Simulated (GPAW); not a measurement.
# Li K ELNES/XANES of LiPd (P-6m2) from DFT, part 2 of 3

Aim: the dependence of the Li K near-edge features of LiPd (P-6m2) on volume.

GPAW 26.7.0; X-ray absorption from dipole matrix elements to empty bands, plane-wave PAW LDA.

So far. Step 2 (The field without a hole): The mesh shows no gap, so the system is treated as a metal and the core electron is put at the Fermi level (neutral cell).

**4. Spectrum with XCH, Li atom 2**

The holes are 6.3 Å apart. In GPAW the data set carries the hole's charge, so charge=0 means a charged cell and charge=-1 a neutral one. The excited electron is kept in the cell, where it fills the lowest empty states and screens the hole. After the field has converged, empty bands are computed with the density fixed and the dipole matrix elements are summed.

The absorber has 6 Pd at 2.61 Å and 6 Li at 2.77 Å (anticuboctahedral, as in hcp, site symmetry -6m2).

File xas.py:

```python
import numpy as np
from ase import Atoms
from ase.parallel import parprint, paropen
from gpaw import GPAW, PW, FermiDirac, Mixer, MixerDif, setup_paths
from gpaw.test import gen
setup_paths.insert(0, '.')
gen('Li', name='fch1s', xcname='LDA', corehole=(1, 0, 1), write_xml=True)
from gpaw.mpi import world
world.barrier()

atoms = Atoms('Pd8Li8',
    cell=[[0, -4.7931042, -4.1306],
     [0, 4.7931042, -4.1306],
     [5.5346, 0, 4.1306]],
    scaled_positions=[[0.58333333, 0.91666667, 0],
     [0.08333333, 0.41666667, 0],
     [0.83333333, 0.16666667, 0.5],
     [0.45833333, 0.29166667, 0.25],
     [0.20833333, 0.04166667, 0.75],
     [0.33333333, 0.66666667, 0.5],
     [0.95833333, 0.79166667, 0.25],
     [0.70833333, 0.54166667, 0.75],
     [0, 0, 0],
     [0.5, 0.5, 0],
     [0.25, 0.25, 0.5],
     [0.875, 0.375, 0.25],
     [0.625, 0.125, 0.75],
     [0.75, 0.75, 0.5],
     [0.375, 0.875, 0.25],
     [0.125, 0.625, 0.75]],
    pbc=True)
atoms.calc = calc = GPAW(legacy_gpaw=True, mode=PW(500), xc='LDA', setups={8: 'fch1s'},
    kpts={'size': (3, 3, 3), 'gamma': True}, occupations=FermiDirac(0.1),
    charge=-1, mixer=Mixer(0.1, 5, 50), maxiter=150,
    convergence={'density': 0.0001}, txt='scf.txt')
energy = atoms.get_potential_energy() + calc.get_reference_energy()
ef = calc.get_fermi_level()
out = dict(energy=energy, fermi=ef, forces=atoms.get_forces().tolist())
parprint(f'all-electron energy {energy:.4f} eV, Fermi level {ef:.4f} eV')
ev = np.array([[calc.get_eigenvalues(k, s) for k in range(len(calc.get_ibz_k_points()))] for s in range(calc.get_number_of_spins())])
out['homo'], out['lumo'], out['counts'] = ev[ev < ef].max(), ev[ev > ef].min(), sorted(set((ev < ef).sum((0, 2)).tolist()))
out['filled'] = (ev[:, 0] < ef).sum(1).tolist()

from ase.units import Ha
from gpaw.xas import dipole_matrix_elements
nb = int(calc.get_number_of_electrons() / 2) + 173
top, nb = nb, nb + 8 + nb // 12
nscf = calc.fixed_density(kpts={'size': (4, 4, 4), 'gamma': True}, nbands=nb,
    convergence={'bands': top, 'eigenstates': 1e-5}, maxiter=60, txt='nscf.txt')
cell = atoms.cell.array
ops = [cell.T @ U.T @ np.linalg.inv(cell.T) for U in nscf.wfs.kd.symmetry.op_scc]
E = np.arange(-6, 34, 0.1)
fwhm = np.interp(E, [4, 25], [0.9, 3.5])
Y, X, zero, highest = 0, 0, 1e9, 1e9
for spin in range(nscf.get_number_of_spins()):
    wfs = nscf.wfs
    A = dipole_matrix_elements(wfs.setups[8])
    eps = np.zeros((wfs.kd.nibzkpts, nb))
    d = np.zeros((3, A.shape[1], wfs.kd.nibzkpts, nb), complex)
    for kpt in wfs.kpt_u:
        if kpt.s == spin and 8 in kpt.P_ani:
            eps[kpt.k] = kpt.eps_n * Ha
            d[:, :, kpt.k] = (kpt.weight * wfs.nspins / 2) ** 0.5 * np.inner(A, kpt.P_ani[8])
    world.sum(eps)
    world.sum(d)
    T = np.einsum('amkn,bmkn->abkn', d, d.conj()).real
    T = sum(np.einsum('ai,ijkn,bj->abkn', R, T, R) for R in ops) / len(ops)
    empty = eps > ef
    zero, highest = min(zero, eps[empty].min()), min(highest, eps[:, top - 1].min())
    lines = [(eps, T, empty)] if spin == 0 else lines + [(eps, T, empty)]
for eps, T, empty in lines:
    f = np.einsum('aakn->akn', T).reshape(3, -1)
    x = eps.ravel() - zero
    w = np.interp(x, E, fwhm) / 2.35482
    g = np.exp(-0.5 * ((E[:, None] - x) / w) ** 2) / (w * (2 * np.pi) ** 0.5)
    Y = Y + (f * empty.ravel()) @ g.T
    X = X + (f * ~empty.ravel()) @ g.T
out.update(E=E.round(2).tolist(), xas=Y.tolist(), xes=X.tolist(), zero=zero, valid=highest - zero, nk=len(eps), nb=nb)
for i in range(0, len(E), 10):
    parprint(f'{E[i]:7.2f}', *(f'{v:10.3e}' for v in Y[:, i]))
import json
with paropen('out.json', 'w') as f:
    json.dump(out, f)
```

Launch:

```console
$ OMP_NUM_THREADS=1 mpirun -n 2 gpaw python xas.py
```

Numbers of over 12 decimals in the logs are rounded to 6 here.

The program printed:

```text
Input parameters:
  charge: -1
  convergence: {density: 0.0001}
  kpts: {gamma: True,
         size: (3, 3, 3)}
  maxiter: 150
  mixer: {backend: pulay,
          beta: 0.1,
          method: separate,
          nmaxold: 5,
          weight: 50}
  mode: {ecut: 500.0,
         name: pw}
  occupations: {fixmagmom: False,
                name: fermi-dirac,
                width: 0.1}
  setups: {8: fch1s}

Initialize ...

[... PAW data sets ...]

Reference energy: -1098314.106549  # eV

Spin-paired calculation

[... convergence settings ...]
Symmetries present (total): 4
  [... symmetry matrices ...]

27 k-points: 3 x 3 x 3 Monkhorst-Pack grid
8 k-points in the irreducible part of the Brillouin zone
       k-points in crystal coordinates                weights
   0:     0.00000000    0.00000000    0.00000000          1/27
   1:     0.00000000    0.00000000    0.33333333          2/27
   2:     0.33333333   -0.33333333    0.00000000          2/27
   3:     0.33333333   -0.33333333    0.33333333          4/27
   4:     0.33333333    0.00000000    0.00000000          8/27
   5:     0.33333333    0.00000000    0.33333333          4/27
   6:     0.33333333    0.33333333   -0.33333333          2/27
   7:     0.33333333    0.33333333    0.33333333          4/27

Wave functions: Plane wave expansion
  Cutoff energy: 500.000 eV
  Number of coefficients (min, max): 5544, 5579
  Pulay-stress correction: 0.000000 eV/Ang^3 (de/decut=0.000000)
  Using FFTW library
  Wavefunction extrapolation:
    Improved wavefunction reuse through dual PAW basis

Occupation numbers: Fermi-Dirac:
  width: 0.1000  # eV

Eigensolver
   Davidson(niter=2)

Densities:
  Coarse grid: 36*36*36 grid
  Fine grid: 72*72*72 grid
  Total Charge: 0.000000

Density mixing:
  Method: separate
  Backend: pulay
  Linear mixing parameter: 0.1
  old densities: 5
  Width of damping distribution: 1.1
  Damping of long wavelength oscillations: 50

[... Hamiltonian set-up ...]
Number of atoms: 16
Number of atomic orbitals: 128
Number of bands in calculation: 87
Number of valence electrons: 137
Bands to converge: occupied

... initialized

Initializing position-dependent things.

Density initialized from atomic densities
Creating initial wave functions:
  87 bands from LCAO basis set

                   PdLi

         Li     Li
          Pd     PLi

            PdLi   Pd
              Pd
         Li     Li
          PLi

            Pd

Atomic positions and initial magnetic moments

Positions:
   0 Pd     0.000000    1.597701   -6.195900    ( 0.0000,  0.0000,  0.0000)
   1 Pd     0.000000    1.597701   -2.065300    ( 0.0000,  0.0000,  0.0000)
   2 Pd     2.767300   -3.195403   -2.065300    ( 0.0000,  0.0000,  0.0000)
   3 Pd     1.383650   -0.798851   -2.065300    ( 0.0000,  0.0000,  0.0000)
   4 Pd     4.150950   -0.798851    2.065300    ( 0.0000,  0.0000,  0.0000)
   5 Pd     2.767300    1.597701   -2.065300    ( 0.0000,  0.0000,  0.0000)
   6 Pd     1.383650   -0.798851   -6.195900    ( 0.0000,  0.0000,  0.0000)
[...]
13 Li     2.767300    0.000000   -4.130600    ( 0.0000,  0.0000,  0.0000)
  14 Li     1.383650    2.396552   -4.130600    ( 0.0000,  0.0000,  0.0000)
  15 Li     4.150950    2.396552    0.000000    ( 0.0000,  0.0000,  0.0000)

Unit cell:
           periodic     x           y           z      points  spacing
  1. axis:    yes    0.000000   -4.793104   -4.130600    36     0.1513
  2. axis:    yes    0.000000    4.793104   -4.130600    36     0.1513
  3. axis:    yes    5.534600    0.000000    4.130600    36     0.1537

  Lengths:   6.327377   6.327377   6.906059
  Angles:  112.982884 112.982884  98.491807

Effective grid spacing dv^(1/3) = 0.1675

iter:   1  -119.740949
iter:   2   -86.405528   -0.35  -0.84
iter:   3   -76.701694   -0.06  -1.08
iter:   4   -76.282309   -1.59  -1.65
iter:   5   -76.257772   -1.83  -1.70
iter:   6   -75.862965   -2.05  -1.72
iter:   7   -75.848573   -2.27  -2.25
iter:   8   -75.848175c  -2.92  -2.56
iter:   9   -75.829316c  -3.22  -2.58
iter:  10   -75.830086c  -3.76  -3.12
iter:  11   -75.829409c  -4.50  -3.40
iter:  12   -75.829507c  -5.05  -3.59
iter:  13   -75.829520c  -5.37  -3.59
iter:  14   -75.829466c  -5.75  -3.59
iter:  15   -75.829402c  -5.97  -3.59
iter:  16   -75.829496c  -5.35  -3.50
iter:  17   -75.829522c  -5.78  -3.87
iter:  18   -75.829518c  -6.32  -4.11c
iter:  19   -75.829507c  -6.74  -4.19c
iter:  20   -75.829504c  -7.29  -4.63c
iter:  21   -75.829505c  -8.12c -4.71c

Converged after 21 iterations.

Dipole moment: (-0.000000, -0.677008, -0.000000) |e|*Ang

Energy contributions relative to reference atoms: (reference = -1098314.106549)

Kinetic:        -15.718726
Potential:      -20.430089
External:        +0.000000
XC:             -37.972382
Entropy (-ST):   -0.192520
Local:           -1.612047
SIC:             +0.000000
--------------------------
Free energy:    -75.925765
Extrapolated:   -75.829505

Showing only first 2 kpts
 Kpt  Band  Eigenvalues  Occupancy
  0    66      5.70594    1.52446
  0    67      5.70714    1.52008
  0    68      5.72448    1.45400
  0    69      5.85791    0.82445

  1    66      5.30022    1.98927
  1    67      5.35361    1.98176
  1    68      5.65383    1.68739
[...]
Fermi level: 5.82243

No gap
No difference between direct/indirect transitions

Forces in eV/Ang:
  0 Pd    0.00000   -0.28467   -0.59796
  1 Pd    0.00000   -0.28467    0.59796
  2 Pd    0.00000    0.04956    0.00000
  3 Pd   -0.18128    0.10551    0.61865
  4 Pd    0.18128    0.10551    0.61865
  5 Pd    0.00000    0.04956    0.00000
  6 Pd   -0.18128    0.10551   -0.61865
[...]
13 Li    0.10052    0.04527   -0.00000
 14 Li    0.04299    0.07817    0.00000
 15 Li   -0.04299    0.07817    0.00000
Scalar-relativistic atomic LDA calculation for Li (Lithium, Z=3)
Core hole in 1s state (1s occupation: 1.0)
300 radial gridpoints.
|------------------------------------------------|
|------------------------------------------------|
[... the atom generator's iteration count ...]

Energy contributions:
-------------------------
Kinetic:       +4.802428
XC:            -0.868730
Potential:     -8.792701
-------------------------
Total:         -4.859003

state      eigenvalue         ekin         rmax
-----------------------------------------------
1s^1.0 :    -3.111117     4.172383        0.342
2s^1.0 :    -0.451969     0.630045        2.146
2p^0.0 :    -0.373048     0.566752        1.896
-----------------------------------------------
(units: Bohr and Hartree)

Generating PAW setup
Kinetic energy of the core from tauc = 4.172937
Cutoffs:
rc(s)=2.000
rc(p)=2.000
rc(d)=2.000
rc(vbar)=1.800
rc(comp)=2.000
rc(nct)=2.000

Kinetic energy of the core states: 4.172383
Charge: 1.0
Core electrons: 1.0
Valence electrons: 1.0
Pseudo-core charge: 0.040575
Shape function alpha=2.500
Pseudo-electron charge 1.068451
state    eigenvalue         norm
--------------------------------
2s(1) :    -0.451969     1.027876
*s    :     0.548031
2p(0) :    -0.373048     0.945113
*p    :     0.626952
*d    :     0.000000
--------------------------------

Diagonalizing with gridspacing h=0.050

state   all-electron     PAW
-------------------------------
2s:      -0.451969    -0.451984
2p:      -0.373048    -0.373160
*d:                   -0.093511
*f:                   -0.020693
-------------------------------
<dir> UserWarning: Initial realspace grid (35,35,36) inconsistent with symmetries.
  warnings.warn(
<dir> UserWarning: Using symmetrized grid: (36,36,36).

  warnings.warn('Using symmetrized grid: ({},{},{}).\n'.format(*N_c))
<dir> UserWarning: Initial realspace grid (35,35,36) inconsistent with symmetries.
  warnings.warn(
<dir> UserWarning: Using symmetrized grid: (36,36,36).

  warnings.warn('Using symmetrized grid: ({},{},{}).\n'.format(*N_c))
all-electron energy -1098389.9361 eV, Fermi level 5.8224 eV
[...]
31.00  1.711e-03  1.702e-03  1.961e-03
  32.00  1.764e-03  1.753e-03  1.762e-03
  33.00  1.729e-03  1.710e-03  1.437e-03
```

Wall time 9.4 min (2 MPI ranks of Arm Neoverse V1, shared host); peak memory 0.71 GiB.

The Li K spectrum, Li atom 2, excited-electron core hole (neutral cell) (energy from the lowest empty level; intensity scaled to a mean of 1 over the first 20 eV; polarised curves are means over the symmetry-equivalent atoms):

```tsv
E (eV)	isotropic	ε ⊥ c	ε ∥ c
-2.0	0.00	0.00	0.00
-1.5	0.00	0.00	0.00
-1.0	0.00	0.00	0.00
-0.5	0.08	0.10	0.05
0.0	0.48	0.58	0.28
0.5	1.06	1.31	0.58
1.0	1.32	1.62	0.71
1.5	1.31	1.52	0.90
2.0	1.14	1.18	1.06
2.5	0.86	0.82	0.95
3.0	0.63	0.55	0.79
3.5	0.72	0.70	0.76
4.0	0.78	0.82	0.71
4.5	0.57	0.63	0.46
5.0	0.58	0.67	0.39
5.5	0.89	1.00	0.67
6.0	1.21	1.31	1.00
6.5	1.32	1.38	1.18
7.0	1.31	1.34	1.26
7.5	1.31	1.33	1.27
8.0	1.33	1.34	1.32
8.5	1.36	1.31	1.46
9.0	1.43	1.31	1.69
9.5	1.53	1.40	1.81
10.0	1.62	1.55	1.76
10.5	1.68	1.69	1.66
11.0	1.64	1.68	1.57
11.5	1.48	1.47	1.50
12.0	1.24	1.14	1.42
12.5	1.03	0.88	1.32
13.0	0.90	0.75	1.19
13.5	0.84	0.73	1.05
14.0	0.82	0.77	0.91
14.5	0.81	0.80	0.82
15.0	0.77	0.77	0.77
15.5	0.72	0.70	0.75
16.0	0.66	0.63	0.71
16.5	0.62	0.61	0.65
17.0	0.61	0.64	0.57
17.5	0.63	0.69	0.51
18.0	0.65	0.73	0.48
18.5	0.66	0.75	0.48
19.0	0.65	0.74	0.49
19.5	0.63	0.71	0.49
20.0	0.61	0.67	0.49
20.5	0.58	0.63	0.48
21.0	0.55	0.59	0.46
21.5	0.52	0.55	0.44
22.0	0.49	0.53	0.43
22.5	0.48	0.50	0.42
23.0	0.46	0.49	0.42
23.5	0.46	0.47	0.43
24.0	0.45	0.46	0.45
24.5	0.46	0.45	0.48
25.0	0.47	0.44	0.53
25.5	0.48	0.44	0.57
26.0	0.50	0.44	0.61
26.5	0.51	0.44	0.64
27.0	0.51	0.45	0.65
27.5	0.52	0.46	0.65
28.0	0.53	0.47	0.65
28.5	0.54	0.49	0.65
29.0	0.56	0.51	0.66
29.5	0.58	0.53	0.68
30.0	0.60	0.56	0.69
30.5	0.62	0.58	0.70
31.0	0.63	0.60	0.69
31.5	0.63	0.62	0.67
32.0	0.62	0.62	0.62
```

Main maxima below 24 eV (height): 1.2 eV (1.33), 3.8 eV (0.80), 10.6 eV (1.68) and 18.6 eV (0.66). A K edge sees empty p states on the absorber.

The total-energy difference is 56.35 eV. One term is added: -3.34 eV, since the hole is spin-paired here and a spin-polarised one costs that much less in the free atom (computed apart). The photon energy is then 53.01 eV. The tabulated edge of the element is 54.7 eV. The functional leaves an error in such absolute values: in the free atom LDA prices this hole 1.0 eV below PBE (computed apart), and PBE is itself good to a few eV.

**5. Reference energy of the supercell**

The cell changes for the next run, so it gets a reference energy of its own.

The cell differs from the one that the last finished run ended in (a 6.327 → 6.198 Å, b 6.327 → 6.198 Å, c 6.906 → 6.765 Å).

File scf.py:

```python
import numpy as np
from ase import Atoms
from ase.parallel import parprint, paropen
from gpaw import GPAW, PW, FermiDirac, Mixer, MixerDif, setup_paths
from gpaw.test import gen
setup_paths.insert(0, '.')
gen('Li', name='nch1s', xcname='LDA', corehole=(1, 0, 0), write_xml=True)
from gpaw.mpi import world
world.barrier()

atoms = Atoms('Pd8Li8',
    cell=[[0, -4.69525829, -4.04627838],
     [0, 4.69525829, -4.04627838],
     [5.42161728, 0, 4.04627838]],
    scaled_positions=[[0.58333333, 0.91666667, 0],
     [0.08333333, 0.41666667, 0],
     [0.83333333, 0.16666667, 0.5],
     [0.45833333, 0.29166667, 0.25],
     [0.20833333, 0.04166667, 0.75],
     [0.33333333, 0.66666667, 0.5],
     [0.95833333, 0.79166667, 0.25],
     [0.70833333, 0.54166667, 0.75],
     [0, 0, 0],
     [0.5, 0.5, 0],
     [0.25, 0.25, 0.5],
     [0.875, 0.375, 0.25],
     [0.625, 0.125, 0.75],
     [0.75, 0.75, 0.5],
     [0.375, 0.875, 0.25],
     [0.125, 0.625, 0.75]],
    pbc=True)
atoms.calc = calc = GPAW(legacy_gpaw=True, mode=PW(500), xc='LDA', setups={8: 'nch1s'},
    kpts={'size': (3, 3, 3), 'gamma': True}, occupations=FermiDirac(0.1),
    charge=0, mixer=Mixer(0.1, 5, 50), maxiter=150,
    convergence={'density': 0.0001}, txt='scf.txt')
energy = atoms.get_potential_energy() + calc.get_reference_energy()
ef = calc.get_fermi_level()
out = dict(energy=energy, fermi=ef, forces=atoms.get_forces().tolist())
parprint(f'all-electron energy {energy:.4f} eV, Fermi level {ef:.4f} eV')
ev = np.array([[calc.get_eigenvalues(k, s) for k in range(len(calc.get_ibz_k_points()))] for s in range(calc.get_number_of_spins())])
out['homo'], out['lumo'], out['counts'] = ev[ev < ef].max(), ev[ev > ef].min(), sorted(set((ev < ef).sum((0, 2)).tolist()))
out['filled'] = (ev[:, 0] < ef).sum(1).tolist()
import json
with paropen('out.json', 'w') as f:
    json.dump(out, f)
```

Launch:

```console
$ OMP_NUM_THREADS=1 mpirun -n 2 gpaw python scf.py
```

The program printed:

```text
Input parameters:
  convergence: {density: 0.0001}
  kpts: {gamma: True,
         size: (3, 3, 3)}
  maxiter: 150
  mixer: {backend: pulay,
          beta: 0.1,
          method: separate,
          nmaxold: 5,
          weight: 50}
  mode: {ecut: 500.0,
         name: pw}
  occupations: {fixmagmom: False,
                name: fermi-dirac,
                width: 0.1}
  setups: {8: nch1s}

Initialize ...

[...]
<dir> UserWarning: Initial realspace grid (32,32,35) inconsistent with symmetries.
  warnings.warn(
<dir> UserWarning: Using symmetrized grid: (35,35,35).

  warnings.warn('Using symmetrized grid: ({},{},{}).\n'.format(*N_c))
<dir> UserWarning: Initial realspace grid (32,32,35) inconsistent with symmetries.
  warnings.warn(
<dir> UserWarning: Using symmetrized grid: (35,35,35).

  warnings.warn('Using symmetrized grid: ({},{},{}).\n'.format(*N_c))
all-electron energy -1098446.4520 eV, Fermi level 6.3754 eV
[key lines of the parts left out:]
Converged after 20 iterations.
Dipole moment: (0.000000, -0.582989, 0.000000) |e|*Ang
Free energy:    -65.024169
Fermi level: 6.37540
```

It took 92 s on 2 MPI ranks; peak memory 0.35 GiB.

Reference energy: -1098446.452 eV with the cores included.

**6. Spectrum with XCH, Li atom 2**

Shorter bonds are expected to push antibonding states and scattering resonances up, and longer ones down; the cell is scaled to test that.

Changed against the first core-hole run: volume scale from 1 to 0.94.

Changes to xas.py since step 4:

```diff
@@ -11,5 +11,5 @@
 atoms = Atoms('Pd8Li8',
-    cell=[[0, -4.7931042, -4.1306],
-     [0, 4.7931042, -4.1306],
-     [5.5346, 0, 4.1306]],
+    cell=[[0, -4.69525829, -4.04627838],
+     [0, 4.69525829, -4.04627838],
+     [5.42161728, 0, 4.04627838]],
     scaled_positions=[[0.58333333, 0.91666667, 0],
@@ -45,3 +45,3 @@
 from gpaw.xas import dipole_matrix_elements
-nb = int(calc.get_number_of_electrons() / 2) + 173
+nb = int(calc.get_number_of_electrons() / 2) + 165
 top, nb = nb, nb + 8 + nb // 12
```

Launch:

```console
$ OMP_NUM_THREADS=1 mpirun -n 2 gpaw python xas.py
```

The program printed:

```text
Input parameters:
  charge: -1
  convergence: {density: 0.0001}
  kpts: {gamma: True,
         size: (3, 3, 3)}
  maxiter: 150
  mixer: {backend: pulay,
          beta: 0.1,
          method: separate,
          nmaxold: 5,
          weight: 50}
  mode: {ecut: 500.0,
         name: pw}
  occupations: {fixmagmom: False,
                name: fermi-dirac,
                width: 0.1}
  setups: {8: fch1s}

Initialize ...

[...]
warnings.warn('Using symmetrized grid: ({},{},{}).\n'.format(*N_c))
<dir> UserWarning: Initial realspace grid (32,32,35) inconsistent with symmetries.
  warnings.warn(
<dir> UserWarning: Using symmetrized grid: (35,35,35).

  warnings.warn('Using symmetrized grid: ({},{},{}).\n'.format(*N_c))
all-electron energy -1098390.2085 eV, Fermi level 6.5151 eV
[...]
32.00  1.598e-03  1.585e-03  1.927e-03
  33.00  1.647e-03  1.634e-03  1.764e-03
[key lines of the parts left out:]
Converged after 19 iterations.
Dipole moment: (0.000000, -0.575011, 0.000000) |e|*Ang
Free energy:    -76.194072
Fermi level: 6.51514
```

Wall time 8.1 min (2 MPI ranks); peak memory 0.67 GiB.

```tsv
E (eV)	first run	this run
-2.0	0.00	0.00
-1.0	0.00	0.00
0.0	0.48	0.51
1.0	1.32	1.31
2.0	1.14	1.14
3.0	0.63	0.61
4.0	0.78	0.82
5.0	0.58	0.53
6.0	1.21	1.07
7.0	1.31	1.30
8.0	1.33	1.29
9.0	1.43	1.33
10.0	1.62	1.52
11.0	1.64	1.67
12.0	1.24	1.47
13.0	0.90	1.02
14.0	0.82	0.83
15.0	0.77	0.80
16.0	0.66	0.72
17.0	0.61	0.61
18.0	0.65	0.59
19.0	0.65	0.62
20.0	0.61	0.63
21.0	0.55	0.59
22.0	0.49	0.54
23.0	0.46	0.49
24.0	0.45	0.46
25.0	0.47	0.45
26.0	0.50	0.47
27.0	0.51	0.50
28.0	0.53	0.51
29.0	0.56	0.52
30.0	0.60	0.54
31.0	0.63	0.58
32.0	0.62	0.61
```

Against the first run the r.m.s. difference is 8 %. The highest intensity below 16 eV goes from 10.6 eV (1.68) to 11.1 eV (1.68).

The photon energy of the zero moves by -0.11 eV.

(Part 2 of 3 ends here.)

[Banner, clock and machine lines of the logs are left out without a mark of their own.]

[Logs are printed without paths, hosts, clocks, repeated set-up lines and the standing remarks that a program may print on its own settings, such as how far it seeks lower states.]

[Hosts, paths, dates, database ids (printed as entryN), source tags and the programs' standing remarks are cut or masked in the printed files.]

[Lists of maxima count a maximum above −3 eV only where it reaches 4 % of the highest in the window and stands out from its surroundings by 2 % of it (1.5 % where it reaches 55 %); shoulders and weaker maxima are passed over, and of the rest the first, up to two pre-edge ones and the few strongest are named.]
